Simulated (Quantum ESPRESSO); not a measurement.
# BeS (F-43m): a volume series of phonon spectra, part 5 of 9

Which modes of BeS drive its thermal expansion?

What experiment has found for this phase:
- heat capacity C_P per formula unit 34.2 J/mol/K and bulk modulus 105 GPa near room temperature (given in “High-Throughput Prediction of Finite-Temperature Properties using the Quasi-Harmonic Approximation”, 2016, arXiv:1603.06924)

Quantum ESPRESSO 7.5; DFT PBE+D3(BJ), scalar-relativistic, plane waves, GBRV ultrasoft pseudopotentials.

So far. Step 4 (Self-consistent run): On a basis chosen for the relaxed cell the pressure is -0.0070 GPa, small enough for phonons. Step 6 (Born charges and dielectric tensor): The Born charges sum to zero within 0.0021 e; the rest is removed before use. Acoustic frequencies in this log differ from zero by the error of the sum rule, which ph.x does not impose.

The database entry behind the starting cell differs from later determinations by our own check (0.1 to 0.3 % short, probably kX units), so it need not match the best structure at ambient conditions.

### 7. Forces on a displaced cell

One atom (for the harmonic constants) or a pair of atoms (for the cubic ones) is moved by a few hundredths of an ångström; the forces on all atoms give a column of force constants. The threshold is tight because the forces are small.

System of this step: BeS. Symmetry: Cm, No. 8, monoclinic system. The conventional cell has a = 11.800 Å, b = 6.813 Å, c = 6.813 Å, α = 90.00°, β = 125.26°, γ = 90.00°. Be has 4 S at 2.07 to 2.10 Å nearest. Be has 4 S at 2.09 Å nearest. Nearest to Be lie 4 S at 2.09 Å. Nearest to Be lie 4 S at 2.09 Å. Farther neighbours and most contacts between anions are not listed.

File disp-00001.in:

```
 &control
    calculation='scf',
    prefix='x',
    outdir='./tmp',
    pseudo_dir='./pseudo',
    tprnfor=.true.,
    disk_io='none',
 /
 &system
    ibrav=0,
    nat=16,
    ntyp=2,
    ecutwfc=45.0,
    ecutrho=270.0,
    occupations='fixed',
    nbnd=42,
    vdw_corr='grimme-d3',
    dftd3_version=4,
    dftd3_threebody=.false.,
 /
 &electrons
    conv_thr=1.0d-11,
    mixing_beta=0.7,
    electron_maxstep=100,
 /
ATOMIC_SPECIES
 Be      9.0122  Be.upf
 S      32.0600  S.upf
CELL_PARAMETERS angstrom
     0.000000000    4.817246964    4.817246964
     4.817246964    0.000000000    4.817246964
     4.817246964    4.817246964    0.000000000
ATOMIC_POSITIONS crystal
 Be     0.002935730   0.000000000   0.000000000
 Be     0.500000000   0.000000000   0.000000000
 Be     0.000000000   0.500000000   0.000000000
 Be     0.500000000   0.500000000   0.000000000
 Be     0.000000000   0.000000000   0.500000000
 Be     0.500000000   0.000000000   0.500000000
 Be     0.000000000   0.500000000   0.500000000
 Be     0.500000000   0.500000000   0.500000000
 S      0.125000000   0.125000000   0.125000000
 S      0.625000000   0.125000000   0.125000000
 S      0.125000000   0.625000000   0.125000000
 S      0.625000000   0.625000000   0.125000000
 S      0.125000000   0.125000000   0.625000000
 S      0.625000000   0.125000000   0.625000000
 S      0.125000000   0.625000000   0.625000000
 S      0.625000000   0.625000000   0.625000000
K_POINTS automatic
 3 3 3 0 0 0
```

Command:

```sh
$ OMP_NUM_THREADS=1 mpirun -n 4 pw.x -nk 4 -in disp-00001.in > disp-00001.out
```

The program printed:

```text
[banner, memory and clock lines left out]
Program PWSCF v.7.5

     Message from routine setup:
     using ibrav=0 with symmetry is DISCOURAGED, use correct ibrav instead

     G-vector sticks info

     bravais-lattice index     =            0
     lattice parameter (alat)  =      12.8740  a.u.
     unit-cell volume          =    1508.7710 (a.u.)^3
     number of atoms/cell      =           16
     number of atomic types    =            2
     number of electrons       =        80.00
     number of Kohn-Sham states=           42
     kinetic-energy cutoff     =      45.0000  Ry
     charge density cutoff     =     270.0000  Ry
     scf convergence threshold =      1.0E-11
     mixing beta               =       0.7000
     number of iterations used =            8  plain     mixing
     Exchange-correlation=  SLA  PW   PBX  PBC
                           (   1   4   3   4   0   0   0)

     celldm(1)=  12.873978  celldm(2)=   0.000000  celldm(3)=   0.000000
     celldm(4)=   0.000000  celldm(5)=   0.000000  celldm(6)=   0.000000

     crystal axes: (cart. coord. in units of alat)
               a(1) = (   0.000000   0.707107   0.707107 )
               a(2) = (   0.707107   0.000000   0.707107 )
               a(3) = (   0.707107   0.707107   0.000000 )

     reciprocal axes: (cart. coord. in units 2 pi/alat)
               b(1) = ( -0.707107  0.707107  0.707107 )
               b(2) = (  0.707107 -0.707107  0.707107 )
               b(3) = (  0.707107  0.707107 -0.707107 )

     PseudoPot. # 1 for Be read from file:
     ./pseudo/Be.upf
     Pseudo is Ultrasoft, Zval =  4.0
     Using radial grid of  769 points,  6 beta functions with:
                l(1) =   0
                l(2) =   0
                l(3) =   0
                l(4) =   1
                l(5) =   1
                l(6) =   2
     Q(r) pseudized with 10 coefficients,  rinner =    1.000   1.000   1.000
                                                       1.000   1.000

     PseudoPot. # 2 for S  read from file:
     ./pseudo/S.upf
     Pseudo is Ultrasoft + core correction, Zval =  6.0
     Using radial grid of  907 points,  6 beta functions with:
                l(1) =   0
                l(2) =   0
                l(3) =   1
                l(4) =   1
                l(5) =   2
                l(6) =   2
     Q(r) pseudized with  8 coefficients,  rinner =    1.300   1.300   1.300
                                                       1.300   1.300

     atomic species   valence    mass     pseudopotential
     Be                4.00     9.01220     Be( 1.00)
     S                 6.00    32.06000     S ( 1.00)

      2 Sym. Ops. (no inversion) found

   Cartesian axes

     site n.     atom                  positions (alat units)
         1        Be     tau(   1) = (   0.0000000   0.0020759   0.0020759  )
         2        Be     tau(   2) = (   0.0000000   0.3535534   0.3535534  )
         3        Be     tau(   3) = (   0.3535534   0.0000000   0.3535534  )
         4        Be     tau(   4) = (   0.3535534   0.3535534   0.7071068  )
         5        Be     tau(   5) = (   0.3535534   0.3535534   0.0000000  )
         6        Be     tau(   6) = (   0.3535534   0.7071068   0.3535534  )
         7        Be     tau(   7) = (   0.7071068   0.3535534   0.3535534  )
         8        Be     tau(   8) = (   0.7071068   0.7071068   0.7071068  )
         9        S      tau(   9) = (   0.1767767   0.1767767   0.1767767  )
        10        S      tau(  10) = (   0.1767767   0.5303301   0.5303301  )
        11        S      tau(  11) = (   0.5303301   0.1767767   0.5303301  )
        12        S      tau(  12) = (   0.5303301   0.5303301   0.8838835  )
        13        S      tau(  13) = (   0.5303301   0.5303301   0.1767767  )
        14        S      tau(  14) = (   0.5303301   0.8838835   0.5303301  )
        15        S      tau(  15) = (   0.8838835   0.5303301   0.5303301  )
        16        S      tau(  16) = (   0.8838835   0.8838835   0.8838835  )

     DFT-D3 Dispersion Correction (no 3-body):
       Reference C6 values for interpolation:

         atom   Coordination number   C6
         Be         0.000           514.97
         Be         0.981           271.69
         Be         1.970           110.27
         S          0.000           268.01
         S          0.995           261.99
         S          1.990           251.62

       Values used:

         atom   Coordination number  R0_AB[au]  C6      C8
         Be         4.170            2.927    110.27   4913.22
         Be         4.170            2.927    110.27   4913.22
         Be         4.170            2.927    110.27   4913.22
         Be         4.170            2.927    110.27   4913.22
         Be         4.170            2.927    110.27   4913.22
         Be         4.170            2.927    110.27   4913.22
         Be         4.170            2.927    110.27   4913.22
         Be         4.170            2.927    110.27   4913.22
         S          4.465            3.128    251.62  12327.25
         S          4.460            3.128    251.62  12327.25
         S          4.463            3.128    251.62  12327.25
         S          4.463            3.128    251.62  12327.25
         S          4.463            3.128    251.62  12327.25
         S          4.463            3.128    251.62  12327.25
         S          4.463            3.128    251.62  12327.25
         S          4.462            3.128    251.62  12327.25

         Molecular C6 ( Ry / a.u.^6 ) =     44203.76

     number of k points=    10
                       cart. coord. in units 2pi/alat
        k(    1) = (   0.0000000   0.0000000   0.0000000), wk =   0.0740741
        k(    2) = (   0.2357023   0.2357023  -0.2357023), wk =   0.2962963
        k(    3) = (   0.4714045   0.0000000  -0.0000000), wk =   0.1481481
        k(    4) = (  -0.0000000  -0.4714045   0.4714045), wk =   0.1481481
        k(    5) = (  -0.2357023   0.2357023   0.2357023), wk =   0.1481481
        k(    6) = (   0.2357023   0.2357023   0.2357023), wk =   0.1481481
        k(    7) = (   0.0000000   0.4714045  -0.0000000), wk =   0.2962963
        k(    8) = (   0.0000000  -0.4714045  -0.4714045), wk =   0.1481481
        k(    9) = (  -0.4714045   0.0000000  -0.4714045), wk =   0.2962963
        k(   10) = (   0.4714045   0.0000000  -0.4714045), wk =   0.2962963

     Dense  grid:   113395 G-vectors     FFT dimensions: (  72,  72,  72)

     Smooth grid:    61527 G-vectors     FFT dimensions: (  60,  60,  60)

     Initial potential from superposition of free atoms

     starting charge      79.9985, renormalised to      80.0000
     Starting wfcs are   72 randomized atomic wfcs

     per-process dynamical memory:   116.6 Mb

     Self-consistent Calculation

     iteration #  1     ecut=    45.00 Ry     beta= 0.70
     Davidson diagonalization with overlap
     ethr =  1.00E-02,  avg # of iterations =  3.0

     Threshold (ethr) on eigenvalues was too large:
     Diagonalizing with lowered threshold

     Davidson diagonalization with overlap
     ethr =  4.40E-04,  avg # of iterations =  2.0

     total energy              =    -420.32995624 Ry
     estimated scf accuracy    <       0.36173464 Ry

     iteration #  2     ecut=    45.00 Ry     beta= 0.70
     Davidson diagonalization with overlap
     ethr =  4.52E-04,  avg # of iterations =  2.0

     total energy              =    -420.36674701 Ry
     estimated scf accuracy    <       0.02226131 Ry

     iteration #  3     ecut=    45.00 Ry     beta= 0.70
     Davidson diagonalization with overlap
     ethr =  2.78E-05,  avg # of iterations =  4.8

     total energy              =    -420.36925118 Ry
     estimated scf accuracy    <       0.00091099 Ry

     iteration #  4     ecut=    45.00 Ry     beta= 0.70
     Davidson diagonalization with overlap
     ethr =  1.14E-06,  avg # of iterations =  4.0

     total energy              =    -420.36961446 Ry
     estimated scf accuracy    <       0.00022551 Ry

     iteration #  5     ecut=    45.00 Ry     beta= 0.70
     Davidson diagonalization with overlap
     ethr =  2.82E-07,  avg # of iterations =  4.8

     total energy              =    -420.36967308 Ry
     estimated scf accuracy    <       0.00035556 Ry

     iteration #  6     ecut=    45.00 Ry     beta= 0.70
     Davidson diagonalization with overlap
     ethr =  2.82E-07,  avg # of iterations =  2.0

     total energy              =    -420.36967031 Ry
     estimated scf accuracy    <       0.00005444 Ry

     iteration #  7     ecut=    45.00 Ry     beta= 0.70
     Davidson diagonalization with overlap
     ethr =  6.80E-08,  avg # of iterations =  2.6

     total energy              =    -420.36969064 Ry
     estimated scf accuracy    <       0.00000124 Ry

     iteration #  8     ecut=    45.00 Ry     beta= 0.70
     Davidson diagonalization with overlap
     ethr =  1.55E-09,  avg # of iterations =  6.1

     total energy              =    -420.36969166 Ry
     estimated scf accuracy    <       0.00000091 Ry

     iteration #  9     ecut=    45.00 Ry     beta= 0.70
     Davidson diagonalization with overlap
     ethr =  1.14E-09,  avg # of iterations =  2.0

     total energy              =    -420.36969181 Ry
     estimated scf accuracy    <          5.4E-09 Ry

     iteration # 10     ecut=    45.00 Ry     beta= 0.70
     Davidson diagonalization with overlap
     ethr =  6.76E-12,  avg # of iterations =  7.1

     total energy              =    -420.36969182 Ry
     estimated scf accuracy    <          4.5E-10 Ry

     iteration # 11     ecut=    45.00 Ry     beta= 0.70
     Davidson diagonalization with overlap
     ethr =  5.64E-13,  avg # of iterations =  3.2

     total energy              =    -420.36969182 Ry
     estimated scf accuracy    <          2.3E-10 Ry

     iteration # 12     ecut=    45.00 Ry     beta= 0.70
     Davidson diagonalization with overlap
     ethr =  2.91E-13,  avg # of iterations =  2.2

     End of self-consistent calculation

          k = 0.0000 0.0000 0.0000 (  7727 PWs)   bands (ev):

   -93.0008 -93.0008 -92.9912 -92.9910 -92.9909 -92.9908 -92.9811 -92.9811
    -8.0770  -6.4276  -6.4120  -6.4120  -6.3975  -5.8611  -5.8506  -5.8394
    -0.1761  -0.1657  -0.1655  -0.1550   0.6320   0.6321   0.6322   3.0302
     3.0375   3.0397   3.0399   3.0421   3.0492   4.6640   4.6820   4.6830
     4.6843   4.6928   4.6941   4.6953   4.7129   5.7412   5.7498   5.7587
     8.8001   8.8249

          k = 0.2357 0.2357-0.2357 (  7717 PWs)   bands (ev):

   -93.0008 -93.0008 -92.9912 -92.9909 -92.9909 -92.9908 -92.9811 -92.9811
    -7.7581  -6.9586  -6.3093  -6.2981  -6.2881  -6.0317  -6.0215  -6.0102
     0.2855   0.2938   0.3017   0.9684   0.9742   0.9800   1.0961   2.4577
     2.4647   2.4712   3.3589   3.3653   3.3716   3.5532   3.5619   3.5701
     3.8251   4.1576   4.1643   4.1714   4.8905   4.9054   5.4067   5.4211
     9.7814   9.7983

          k = 0.4714 0.0000-0.0000 (  7708 PWs)   bands (ev):

   -93.0008 -93.0008 -92.9912 -92.9909 -92.9909 -92.9908 -92.9811 -92.9811
    -7.6520  -6.5874  -6.5009  -6.4867  -6.4867  -6.4713  -5.8067  -5.8061
     0.6838   0.6936   0.6939   0.7039   1.0607   1.0609   1.8349   2.2468
     2.2468   2.4683   2.4687   3.2638   3.2800   3.2802   3.2961   3.5242
     3.5247   4.2003   4.6171   4.6237   4.6248   4.6312   4.7907   4.7911
     9.5637  10.7233

          k =-0.0000-0.4714 0.4714 (  7676 PWs)   bands (ev):

   -93.0008 -93.0008 -92.9912 -92.9909 -92.9909 -92.9908 -92.9811 -92.9810
[...]
10.8990  10.9006

          k =-0.2357 0.2357 0.2357 (  7717 PWs)   bands (ev):

[...]
9.7848   9.7932

          k = 0.2357 0.2357 0.2357 (  7717 PWs)   bands (ev):

[...]
9.7855   9.8021

          k = 0.0000 0.4714-0.0000 (  7708 PWs)   bands (ev):

[...]
9.5638  10.7234

          k = 0.0000-0.4714-0.4714 (  7676 PWs)   bands (ev):

[...]
10.8991  10.9003

          k =-0.4714 0.0000-0.4714 (  7676 PWs)   bands (ev):

[...]
0.7745   0.7852   1.0692   1.2744   1.2897   1.5512   1.9907   1.9989
     2.2187   2.2355   2.5685   2.6829   2.6894   3.2953   3.3009   3.7732
     3.7908   3.8311   3.8899   4.2191   4.2387   4.2576   4.2678   5.2938
    10.8977  10.9052

          k = 0.4714 0.0000-0.4714 (  7676 PWs)   bands (ev):

   -93.0008 -93.0008 -92.9912 -92.9909 -92.9909 -92.9908 -92.9811 -92.9811
    -7.2711  -7.0109  -6.9965  -6.3735  -6.3590  -5.9789  -5.9671  -5.9545
     0.7709   0.7817   1.0738   1.2695   1.2844   1.5529   1.9933   2.0008
     2.2257   2.2424   2.5747   2.6814   2.6877   3.2920   3.2972   3.7818
     3.7992   3.8228   3.8921   4.2104   4.2310   4.2624   4.2741   5.2820
    10.8927  10.9033

     highest occupied, lowest unoccupied level (ev):     5.7587    8.8001

!    total energy              =    -420.36969182 Ry
     estimated scf accuracy    <          2.9E-12 Ry

     The total energy is the sum of the following terms:
     one-electron contribution =    -131.29145729 Ry
     hartree contribution      =      63.43905509 Ry
     xc contribution           =    -108.81042851 Ry
     ewald contribution        =    -243.34478166 Ry
     DFT-D3 Dispersion         =      -0.36207945 Ry

     convergence has been achieved in  12 iterations

     Forces acting on atoms (cartesian axes, Ry/au):

     atom    1 type  1   force =    -0.00024791   -0.00556891   -0.00556891
     atom    2 type  1   force =     0.00000416    0.00081032    0.00081032
     atom    3 type  1   force =     0.00039068   -0.00055571    0.00042263
     atom    4 type  1   force =    -0.00039103    0.00041620   -0.00055698
     atom    5 type  1   force =     0.00039068    0.00042263   -0.00055571
     atom    6 type  1   force =    -0.00039103   -0.00055698    0.00041620
     atom    7 type  1   force =    -0.00000289    0.00002854    0.00002854
     atom    8 type  1   force =     0.00000235    0.00006451    0.00006451
     atom    9 type  2   force =     0.00172218    0.00214278    0.00214278
     atom   10 type  2   force =    -0.00151804    0.00197545    0.00197545
     atom   11 type  2   force =     0.00001976    0.00042843    0.00045285
     atom   12 type  2   force =    -0.00000003   -0.00002270   -0.00002433
     atom   13 type  2   force =     0.00001976    0.00045285    0.00042843
     atom   14 type  2   force =    -0.00000003   -0.00002433   -0.00002270
     atom   15 type  2   force =    -0.00001627   -0.00000664   -0.00000664
     atom   16 type  2   force =     0.00001766   -0.00000646   -0.00000646

     Total force =     0.009434     Total SCF correction =     0.000004
     Message from routine punch:
     Nothing written, as per user request (disk_io='none')
```

Elapsed: 57 s, on 4 MPI ranks of Arm Neoverse V1, shared host; 3.8 min of CPU time.

Numbers from this step:

```
gap on the k-mesh : 3.041 eV
```

Force by atom:

| atom | x (eV/Å) | y (eV/Å) | z (eV/Å) | size |
| --- | --- | --- | --- | --- |
| Be1 | -0.006 | -0.143 | -0.143 | 0.203 |
| Be2 | 0.000 | 0.021 | 0.021 | 0.029 |
| Be3 | 0.010 | -0.014 | 0.011 | 0.021 |
| Be4 | -0.010 | 0.011 | -0.014 | 0.021 |
| Be5 | 0.010 | 0.011 | -0.014 | 0.021 |
| Be6 | -0.010 | -0.014 | 0.011 | 0.021 |
| Be7 | 0.000 | 0.001 | 0.001 | 0.001 |
| Be8 | 0.000 | 0.002 | 0.002 | 0.002 |
| S9 | 0.044 | 0.055 | 0.055 | 0.090 |
| S10 | -0.039 | 0.051 | 0.051 | 0.082 |
| S11 | 0.001 | 0.011 | 0.012 | 0.016 |
| S12 | 0.000 | -0.001 | -0.001 | 0.001 |
| S13 | 0.001 | 0.012 | 0.011 | 0.016 |
| S14 | 0.000 | -0.001 | -0.001 | 0.001 |
| S15 | 0.000 | 0.000 | 0.000 | 0.000 |
| S16 | 0.000 | 0.000 | 0.000 | 0.001 |

At this level the gap is 3.04 eV on the k-mesh of the self-consistent run, which can miss the band edges.

### 8. A displaced supercell

One atom (for the harmonic constants) or a pair of atoms (for the cubic ones) is moved by a few hundredths of an ångström; the forces on all atoms give a column of force constants. The threshold is tight because the forces are small.

disp-00002.in, as its differences from disp-00001.in of step 7:

```diff
@@ -33,3 +33,3 @@
 ATOMIC_POSITIONS crystal
- Be     0.002935730   0.000000000   0.000000000
+ Be     0.000000000   0.000000000   0.000000000
  Be     0.500000000   0.000000000   0.000000000
@@ -41,3 +41,3 @@
  Be     0.500000000   0.500000000   0.500000000
- S      0.125000000   0.125000000   0.125000000
+ S      0.127935730   0.125000000   0.125000000
  S      0.625000000   0.125000000   0.125000000
```

Command:

```sh
$ OMP_NUM_THREADS=1 mpirun -n 4 pw.x -nk 4 -in disp-00002.in > disp-00002.out
```

The program printed:

```text
[banner, memory and clock lines left out]
Program PWSCF v.7.5

     Message from routine setup:
     using ibrav=0 with symmetry is DISCOURAGED, use correct ibrav instead

     G-vector sticks info

     bravais-lattice index     =            0
     lattice parameter (alat)  =      12.8740  a.u.
     unit-cell volume          =    1508.7710 (a.u.)^3
     number of atoms/cell      =           16
     number of atomic types    =            2
     number of electrons       =        80.00
[...]
atom    1 type  1   force =     0.00152003    0.00197892    0.00197892
     atom    2 type  1   force =    -0.00171953    0.00214095    0.00214095
     atom    3 type  1   force =    -0.00001590    0.00044873    0.00043442
[...]
atom   15 type  2   force =     0.00000023   -0.00007238   -0.00007238
     atom   16 type  2   force =    -0.00000017   -0.00000106   -0.00000106

     Total force =     0.011195     Total SCF correction =     0.000002
     Message from routine punch:
     Nothing written, as per user request (disk_io='none')
[key lines of the parts left out:]
!    total energy              =    -420.36965527 Ry
convergence has been achieved in  13 iterations
```

Elapsed: 65 s, on 4 MPI ranks.

(Part 5 of 9 ends here.)

[Logs are printed without paths, hosts, clocks, repeated set-up lines and the standing remarks that a program may print on its own settings, such as how far it seeks lower states.]

[Hosts, paths, dates, database ids (printed as entryN), source tags and the programs' standing remarks are cut or masked in the printed files.]

[A step with changed settings may run another functional than the one named; its input shows which.]

[Of the runs on displaced cells, only some may be shown.]
